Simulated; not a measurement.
# Constrained screening of the Os t₂g repulsion U and Hund's J in cubic BaOsO₃

Formal charges leave osmium in cubic BaOsO₃ with four electrons in the t₂g shell. A lattice model of these electrons needs two energies: the repulsion U of two electrons in the same orbital, and the exchange J, which favours parallel spins and competes with the strong spin–orbit coupling of a 5d metal. Both are smaller in the crystal than for bare orbitals, but not by the same factor. This estimate is made before the fully screened values are consulted.

## What is screened, and at which wavelength

In the constrained random-phase approximation (RPA) the interaction is

U = ⟨φφ|ε_r⁻¹v|φφ⟩

Here v is the bare Coulomb interaction, and ε_r leaves out transitions inside the t₂g bands, because the lattice model will treat those itself. The compound is a metal, but with these transitions removed ε_r stays finite at long wavelength.

The first approximation replaces the orbital density by a Gaussian with form factor |f(q)|² = exp(−σ²q²). With e² short for e²/4πε₀, summing the Coulomb interaction over wavevectors gives

V₀ = (2e²/π) ∫ |f|² dq = e²/(√π σ)

The second approximation treats the crystal as a homogeneous medium:

U = (2e²/π) ∫ |f|² ε_r⁻¹(q) dq

Since ε_r⁻¹(q) rises from its long-wave value towards one, this U must lie above V₀/ε_r(0).

| quantity | symbol | value | unit | origin |
| --- | --- | --- | --- | --- |
| volume of the cell | V | 67.13 | Å³ | from the cell |
| valence electrons in the cell: 1 Ba × 2 + 1 Os × 8 + 3 O × 6 | N | 28 | – | counted from the periodic table |
| bare on-site repulsion, mean over the orbitals of the metal shell | V_0 | 10.48 | eV | computed [1] |
| bare Hund exchange | J_0 | 0.332 | eV | computed [1] |
| long-wave limit of the constrained inverse dielectric function | ε_r^-1(0) | 0.150 | – | computed [1] |

[1] Computed: unnamed code, constrained RPA on LDA, plane waves, PAW.

Constants: ħ^2/2m_0 = 3.81 eV Å²; e^2/4πε_0 = 14.4 eV Å; a_B = 0.52918 Å.

The bare energies and the long-wave limit come from a constrained RPA calculation on LDA. What is estimated here is therefore only the effect of screening at finite wavenumber.

## Simple division

ε_r(0) = 1/0.150 = 6.67

U⁽⁰⁾ = V₀ ε_r⁻¹(0) = 10.48 eV × 0.150 = 1.57 eV

This treats the charge as if it were spread over many cells. The actual width follows from V₀:

σ = 14.4 eV Å/(√π × 10.48 eV) = 0.7752 Å

An orbital this compact contains wavelengths at which the medium responds only weakly.

## Screening that depends on wavenumber

The third approximation is a model dielectric function that joins three limits: the given constant at q = 0, Thomas–Fermi screening at intermediate q, and the response of free electrons at large q.

ε(q) = 1 + [1/(ε_r(0) − 1) + q²/q_TF² + ((ħ²q²/2m₀)/ħω_p)²]⁻¹

Its two parameters follow from the mean valence-electron density:

n = 28/67.13 Å³ = 0.4171 Å⁻³

ħω_p = √(8πn × e² × ħ²/2m₀) = √(10.48 × 14.4 × 3.81) eV = 23.98 eV

q_TF = √(4(3π²n)^(1/3)/(πa_B)) = √(4 × 12.35^(1/3)/(π × 0.52918)) Å⁻¹ = 2.358 Å⁻¹

With q in Å⁻¹, the functions to be tabulated are

|f|² = exp(−0.7752² q²)

ε(q) = 1 + [1/(6.67 − 1) + (q/2.358)² + (3.81 q²/23.98)²]⁻¹

The integral is taken by the midpoint rule, in intervals of 0.5 Å⁻¹ from zero to 3.5 Å⁻¹; the remainder is negligible.

form factor and single-pole inverse dielectric function at the centres of intervals of 0.5 1/Å (from the two formulas):

| q (1/Å) | exp(−σ²q²) | 1/ε(q) | product |
| --- | --- | --- | --- |
| 0.25 | 0.963 | 0.158 | 0.152 |
| 0.75 | 0.713 | 0.222 | 0.158 |
| 1.25 | 0.391 | 0.342 | 0.134 |
| 1.75 | 0.159 | 0.491 | 0.0780 |
| 2.25 | 0.0477 | 0.634 | 0.0303 |
| 2.75 | 0.0106 | 0.749 | 0.00796 |
| 3.25 | 0.00175 | 0.830 | 0.00145 |

The last column adds up to 0.562, so that

U⁽¹⁾ = (2 × 14.4 eV Å/π) × 0.562 × 0.5 Å⁻¹ = 2.58 eV

## Why J is screened less

J is the self-interaction of the product of two different t₂g orbitals. The orbitals are orthogonal, so this product has no net charge, and its form factor vanishes at q = 0, just where screening is strongest. Both orbitals are even under inversion, so there is no dipole either. What remains is a quadrupole (l = 2) and a hexadecapole (l = 4).

At small q a multipole of order l has |f|² proportional to q²ˡ. With the same Gaussian fall-off, q²ˡ exp(−σ²q²) is largest where σ²q² = l, that is at √2/σ for the quadrupole and 2/σ for the hexadecapole.

A real d density is hollow at the nucleus and has sharper structure than the fitted Gaussian, which moves both peaks outwards. I therefore evaluate the screening at 2/σ as one representative wavenumber. It is written below as 2q_J, where q_J = 1/σ is the peak that the same rule gives for l = 1:

q_J = 1/σ = 1/0.7752 Å = 1.29 Å⁻¹

1/(6.67 − 1) + (2 × 1.29/2.358)² = 1.374

(3.81 × (2 × 1.29)²/23.98)² = (25.36/23.98)² = 1.118

J⁽¹⁾ = J₀/ε(2q_J) = 0.332 eV/(1 + 1/(1.374 + 1.118)) = 0.24 eV

The long-wave constant hardly matters here: its term is less than a tenth of the bracket.

| step | symbol | value | unit |
| --- | --- | --- | --- |
| valence-electron density | n | 0.4171 | 1/Å³ |
| free-electron plasma energy | ħω_p | 23.98 | eV |
| width parameter of the orbital | σ | 0.7752 | Å |
| long-wave dielectric constant | ε_r(0) | 6.67 | – |
| simple division | U^(0) | 1.57 | eV |
| Thomas-Fermi wavenumber | q_TF | 2.358 | 1/Å |
| sum of the products | Σ | 0.562 | – |
| homogeneous model | U^(1) | 2.58 | eV |
| wavenumber at which q²exp(−σ²q²) peaks | q_J | 1.29 | 1/Å |
| J screened by the model at twice that wavenumber | J^(1) | 0.24 | eV |

## How far the estimates can be trusted

For U, the least certain part is the rise of ε⁻¹(q) between its limits. Making the Thomas–Fermi term half as large again would raise U by about 0.3 eV. Two further errors act in opposite directions:

- **Orbital shape.** A t₂g orbital has a compact core on osmium and tails on oxygen. At fixed V₀ this puts more weight at large q than one Gaussian does, which argues for a higher U.
- **Uneven medium.** The polarisable charge is not uniform. If much of it sits in the Os–O bonds close to the orbital, it screens better than the model says and lowers U. This is a conjecture.

I allow a few tenths of an eV for these two together.

For J, the choice of wavenumber dominates. At the Gaussian quadrupole peak, near 1.8 Å⁻¹, about half of J₀ would survive, or roughly 0.17 eV. At 3 Å⁻¹ it would be roughly 0.26 eV. The lower figure is the less likely, because it ignores the hollow shape of the d density.

## Committed values

- **U, homogeneous model: 2.58 eV, ± 0.6 eV.** This is my estimate of the constrained-RPA U, about a quarter of the bare repulsion.
- **U, simple division: 1.57 eV.** I expect this to lie below the constrained-RPA U by about 1 eV, ± 0.6 eV.
- **J: 0.24 eV, ± 0.05 eV.** About seven tenths of the bare exchange survives, because J has no long-wave part for the medium to screen.

## Against the constrained-RPA values

| quantity | estimate | reference | unit | estimate less reference |
| --- | --- | --- | --- | --- |
| simple division, against the constrained-RPA U | 1.57 | 2.39 (a) | eV | −0.820 (−34 %) |
| homogeneous model, against the same | 2.58 | 2.39 (a) | eV | +0.19 (+7.9 %) |
| J, against the constrained-RPA J | 0.24 | 0.23 (a) | eV | +0.010 (+4.3 %) |

(a) Full calculation, as in [1].

All three error bars held, but this is less of a success than it looks. The bar on U was three times the actual miss, and the expected shortfall of the simple division followed from the same U, so it is not a second test.

The homogeneous model is 0.19 eV too high. The likely cause is the uneven medium, which I had listed only as a conjecture: the orbital sits where the electron density and the polarisability are far above the cell's mean. Doubling n in the model, with the long-wave constant kept, lowers U by about 0.2 eV, enough to remove the miss. That shows the size is plausible, not that the density is the only cause. The orbital's shape, which I argued would raise U, must then be a small effect or be offset by others.

J agrees to about 0.01 eV, but this does not confirm the model. The wavenumber 2/σ is a rough stand-in for the quadrupole and the hexadecapole, and the doubled density that mends U would lower J to about 0.21 eV.

## What the result says about BaOsO₃

The reference is itself a calculation, made for a non-magnetic crystal whose starting structure came from the Materials Project. Its U and J belong to one choice of orbitals and energy window, and another choice would change them. U is also the zero-frequency value; above the plasmon energy it rises back towards V₀, which a model with a static U leaves out.

Within those limits, the osmium t₂g orbital is too compact for the long-wave constant to describe its screening, yet extended enough to lose about three quarters of its bare repulsion. J loses only about three tenths. The ratio J/U therefore rises from about 0.03 for the bare orbitals to about 0.1 in the crystal: screening makes Hund's exchange about three times as important relative to U.

Cost of the run (SCF and constrained RPA, LDA, BaOsO3, 5 atoms, k-mesh 6×6×6, cutoff 420 eV, screening k-mesh 6×6×6): 3.3 min of wall time on 4 threads of Arm Neoverse V1, shared host.
